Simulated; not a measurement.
# Collinear magnetic orders of EuAsPd

Aim: find out whether EuAsPd carries moments, and which collinear order costs least.

Calculated with an electronic-structure code; PBEsol with U = 7.8 eV on Eu f; plane-wave spin-polarised DFT, collinear, default PAW files, self-consistent single point.

This is a report of a sequence of runs, with most program output left out.

In doubt: couplings from runs with rigid moments are approximate, which bears on exchange couplings and what follows from them.

**1. The structure**

It takes space group P6_3/mmc (No. 194, hexagonal). The conventional cell has a = 4.290 Å, b = 4.290 Å, c = 8.430 Å, α = 90.00°, β = 90.00°, γ = 120.00°. Nearest to Eu lie 6 Pd at 3.25 Å and 6 As at 3.25 Å. Nearest to As lie 3 Pd at 2.48 Å and 6 Eu at 3.25 Å. Nearest to Pd lie 3 As at 2.48 Å and 6 Eu at 3.25 Å. Farther neighbours are not listed.

As a file:

```cif
data_structure
_symmetry_space_group_name_H-M 'P 1'
_symmetry_Int_Tables_number 1
_cell_length_a 4.2896
_cell_length_b 4.2896
_cell_length_c 8.4299
_cell_angle_alpha 90.000
_cell_angle_beta 90.000
_cell_angle_gamma 120.000
_cell_volume 134.34
loop_
_atom_site_label
_atom_site_type_symbol
_atom_site_fract_x
_atom_site_fract_y
_atom_site_fract_z
_atom_site_occupancy
Eu1 Eu 0.00000 0.00000 0.50000 1
Eu2 Eu 0.00000 0.00000 0.00000 1
As3 As 0.33333 0.66667 0.25000 1
As4 As 0.66667 0.33333 0.75000 1
Pd5 Pd 0.33333 0.66667 0.75000 1
Pd6 Pd 0.66667 0.33333 0.25000 1
```

**2. Start 1: ferro ++**

A self-consistent run from these starting moments shows which magnetic state they lead to.

All moments start parallel, the simplest order.

Input file input.yaml:

```yaml
crystal:
  lattice:
    - [4.2896321478, 0.0, 0.0]
    - [-2.1448160739, 3.7149304129, 0.0]
    - [0.0, 0.0, 8.42992557]
  atoms:
    - { symbol: Eu, position: [0.0, 0.0, 0.5], spin: 7.0 }
    - { symbol: Eu, position: [0.0, 0.0, 0.0], spin: 7.0 }
    - { symbol: As, position: [0.33333333, 0.66666667, 0.25] }
    - { symbol: As, position: [0.66666667, 0.33333333, 0.75] }
    - { symbol: Pd, position: [0.33333333, 0.66666667, 0.75] }
    - { symbol: Pd, position: [0.66666667, 0.33333333, 0.25] }
magnetization:
  spin_polarized: true
kpoints:
  mp_grid: { grid: [10, 10, 6] }
hamiltonian:
  xc: pbesol
  hubbard:
    sites: [{ species: Eu, l: f, u_eff: 7.8 }]
    projectors: ortho-atomic
scf:
  occupations: { method: fermi_dirac, width: 0.1 }
  lower_state_search: "off"
checkpoint:
  write: ground.run
  compress: false
  write_wavefunctions: false
  write_every: 100000
```

Launch:

```console
dft run input.yaml --threads 4 --pin off --max-ram 8192MiB --backend cpu --events-out ev --progress --plain --runs-dir out
```

Elapsed: 30 s, on 4 threads of Arm Neoverse V1, shared host; peak memory 1.2 GiB; 1.9 min of CPU time.

Site moment by atom:

| atom | site moment (μB) |
| --- | --- |
| Eu1 | 6.92 |
| Eu2 | 6.92 |
| As3 | -0.03 |
| As4 | -0.03 |
| Pd5 | -0.03 |
| Pd6 | -0.03 |

The run ends ferromagnetic, with moments up to 6.92 μB.

**3. Order 2, typed as antiferro +−**

Opposed moments come next; the k mesh has the same density, so that energies compare.

Changes to input.yaml since step 2:

```diff
@@ -7,3 +7,3 @@
     - { symbol: Eu, position: [0.0, 0.0, 0.5], spin: 7.0 }
-    - { symbol: Eu, position: [0.0, 0.0, 0.0], spin: 7.0 }
+    - { symbol: Eu, position: [0.0, 0.0, 0.0], spin: -7.0 }
     - { symbol: As, position: [0.33333333, 0.66666667, 0.25] }
```

The job ended after 41 s (4 threads; peak memory 1.4 GiB).

Site moment by atom:

| atom | site moment (μB) |
| --- | --- |
| Eu1 | 6.93 |
| Eu2 | -6.93 |
| As3 | 0.00 |
| As4 | 0.00 |
| Pd5 | 0.00 |
| Pd6 | 0.00 |

The run ends antiferromagnetic, with moments up to 6.93 μB, 1.11 meV an atom below the first run in free energy.

**4. Start 3: antiferro q=(0,1/2,0) +−+−**

Wavevectors q are in fractions of the reciprocal vectors of the first cell as typed.

This order needs a doubled cell of 12 atoms.

input.yaml, the sections that differ from step 3:

```yaml
crystal:
  lattice:
    - [4.2896321478, 0.0, 0.0]
    - [-4.2896321478, 7.4298608258, 0.0]
    - [0.0, 0.0, 8.42992557]
  atoms:
    - { symbol: Eu, position: [0.0, 0.0, 0.5], spin: 7.0 }
    - { symbol: Eu, position: [0.0, 0.5, 0.5], spin: -7.0 }
    - { symbol: Eu, position: [0.0, 0.0, 0.0], spin: 7.0 }
    - { symbol: Eu, position: [0.0, 0.5, 0.0], spin: -7.0 }
    - { symbol: As, position: [0.33333333, 0.333333335, 0.25] }
    - { symbol: As, position: [0.33333333, 0.833333335, 0.25] }
    - { symbol: As, position: [0.66666667, 0.166666665, 0.75] }
    - { symbol: As, position: [0.66666667, 0.666666665, 0.75] }
    - { symbol: Pd, position: [0.33333333, 0.333333335, 0.75] }
    - { symbol: Pd, position: [0.33333333, 0.833333335, 0.75] }
    - { symbol: Pd, position: [0.66666667, 0.166666665, 0.25] }
    - { symbol: Pd, position: [0.66666667, 0.666666665, 0.25] }
kpoints:
  mp_grid: { grid: [10, 5, 6] }
# magnetization, hamiltonian, scf, checkpoint: as in step 3
```

Wall time 77 s (4 threads); peak memory 4 GiB.

Site moment by atom:

| atom | site moment (μB) |
| --- | --- |
| Eu1 | 6.93 |
| Eu2 | -6.93 |
| Eu3 | 6.93 |
| Eu4 | -6.93 |
| As5 | 0.01 |
| As6 | -0.01 |
| As7 | -0.01 |
| As8 | 0.01 |
| Pd9 | 0.01 |
| Pd10 | -0.01 |
| Pd11 | -0.01 |
| Pd12 | 0.01 |

The run ends antiferromagnetic, with moments up to 6.93 μB, 0.922 meV an atom below the first run in free energy.

**5. Start 4: antiferro q=(0,1/2,0) +−−+**

The density is converged from the given moments; the state reached depends on that start.

The cell is doubled to 12 atoms to hold this order.

Changes to input.yaml since step 4:

```diff
@@ -8,4 +8,4 @@
     - { symbol: Eu, position: [0.0, 0.5, 0.5], spin: -7.0 }
-    - { symbol: Eu, position: [0.0, 0.0, 0.0], spin: 7.0 }
-    - { symbol: Eu, position: [0.0, 0.5, 0.0], spin: -7.0 }
+    - { symbol: Eu, position: [0.0, 0.0, 0.0], spin: -7.0 }
+    - { symbol: Eu, position: [0.0, 0.5, 0.0], spin: 7.0 }
     - { symbol: As, position: [0.33333333, 0.333333335, 0.25] }
```

The job ended after 75 s (4 threads; peak memory 4 GiB).

The run ends antiferromagnetic, with moments up to 6.93 μB, 1.06 meV an atom below the first run in free energy.

**6. Ranking**

Lowest of the starts tried; no proof of the ground state. Ranking, by row:

| typed order | final state | order kept | energy over the lowest (meV an atom) | energy (meV a magnetic atom) | largest moment (μB) | net moment (μB a cell) | atoms |
| --- | --- | --- | --- | --- | --- | --- | --- |
| antiferro +- | antiferromagnetic | yes | 0 | 0 | 6.93 | 0 | 6 |
| antiferro q=(0,1/2,0) +--+ | antiferromagnetic | yes | 0.049 | 0.148 | 6.927 | 0 | 12 |
| antiferro q=(0,1/2,0) +-+- | antiferromagnetic | yes | 0.185 | 0.556 | 6.928 | 0 | 12 |
| ferro ++ | ferromagnetic | yes | 1.108 | 3.323 | 6.92 | 13.98 | 6 |

**7. Against a Heisenberg model**

Couplings from a run on the lowest state (rigid moments), the nearest shells, then any above a tenth of the largest J:

| pair | distance (Å) | mean J (meV) | range within the shell (meV) |
| --- | --- | --- | --- |
| Eu–Eu | 4.21 | -0.273 | 0 |
| Eu–Eu | 4.29 | -0.00765 | 0 |
| Eu–Eu | 6.01 | -0.0864 | 0 |
| Eu–Eu | 7.43 | -0.132 | 0 |
| Eu–Eu | 8.43 | -0.0127 | 0 |
| Eu–Eu | 8.54 | 0.0230 | 0 |
| Eu–Eu | 8.58 | 0.0117 | 0 |
| Eu–Eu | 9.46 | -0.00386 | 0 |

With E = −Σ J e·e over ordered pairs, summed pair by pair out to 11.24 Å, the orders cost (meV a magnetic atom):

| typed order | self-consistent | from the couplings |
| --- | --- | --- |
| antiferro +- | 0.0 | 0.0 |
| antiferro q=(0,1/2,0) +--+ | 0.1 | -0.2 |
| antiferro q=(0,1/2,0) +-+- | 0.6 | 0.4 |
| ferro ++ | 3.3 | 2.6 |

**8. What came out**

| Item | Value |
| --- | --- |
| lowest state found | antiferromagnetic (typed antiferro +−) |
| largest site moment in that state | 6.93 μB |
| net moment a cell in that state | 0 μB |
| next state | antiferromagnetic, 0.148 meV a magnetic atom higher |

Of the runs that finished, the antiferromagnetic state from the start «antiferro +−» lies lowest, with moments up to 6.93 μB, 0.15 meV a magnetic atom below the next, another antiferromagnetic state. The two lowest states lie so close that the mesh, the functional or spin–orbit coupling could swap them. The moments on Eu change by no more than 1 % between the orders, so they keep their size. A coupling run on the lowest state with moments reads a negative rotation (-1.2 meV a cell at q = (0.00, 0.25, 0.00) of its cell, a point of a coarse mesh), so another order, collinear or not, may lie lower; for orders in the ranking the self-consistent energies outweigh this reading. The couplings rank the orders otherwise than the self-consistent runs; why was not tested. The smearing matters: by the energies extrapolated to zero width, «antiferro q=(0,1/2,0) +−−+» would come first. These are free energies at a smearing of 0.1 eV; extrapolated to zero width the step to the next state is -0.264 meV a magnetic atom.

To bear in mind: Only free energies at a smearing of 0.1 eV are compared; with states at the Fermi level the differences shift at zero width. Only 4 distinct end states were reached, which is no proof of the ground state: further patterns and wavevectors are not in the ranking. The cell is a computed entry of a database, at its computed volume; whether it is the phase that this substance takes at low temperature was not checked, so the results belong to this structure alone. The program's own search for lower states was off in the run that this rests on. The 4f shell is half filled, so it carries no orbital moment to first order.

[Logs and program files are shortened in this print: banners, set-up blocks, solver, clock and traceback lines can be left out without a mark of their own.]

[Logs are printed without paths, hosts, clocks, repeated set-up lines and the standing remarks that a program may print on its own settings, such as how far it seeks lower states.]

[Hosts, paths, dates, database ids (printed as entryN), source tags and the programs' standing remarks are cut or masked in the printed files.]

[Where a cell is said to come from a database of computed structures, the database is the Materials Project.]
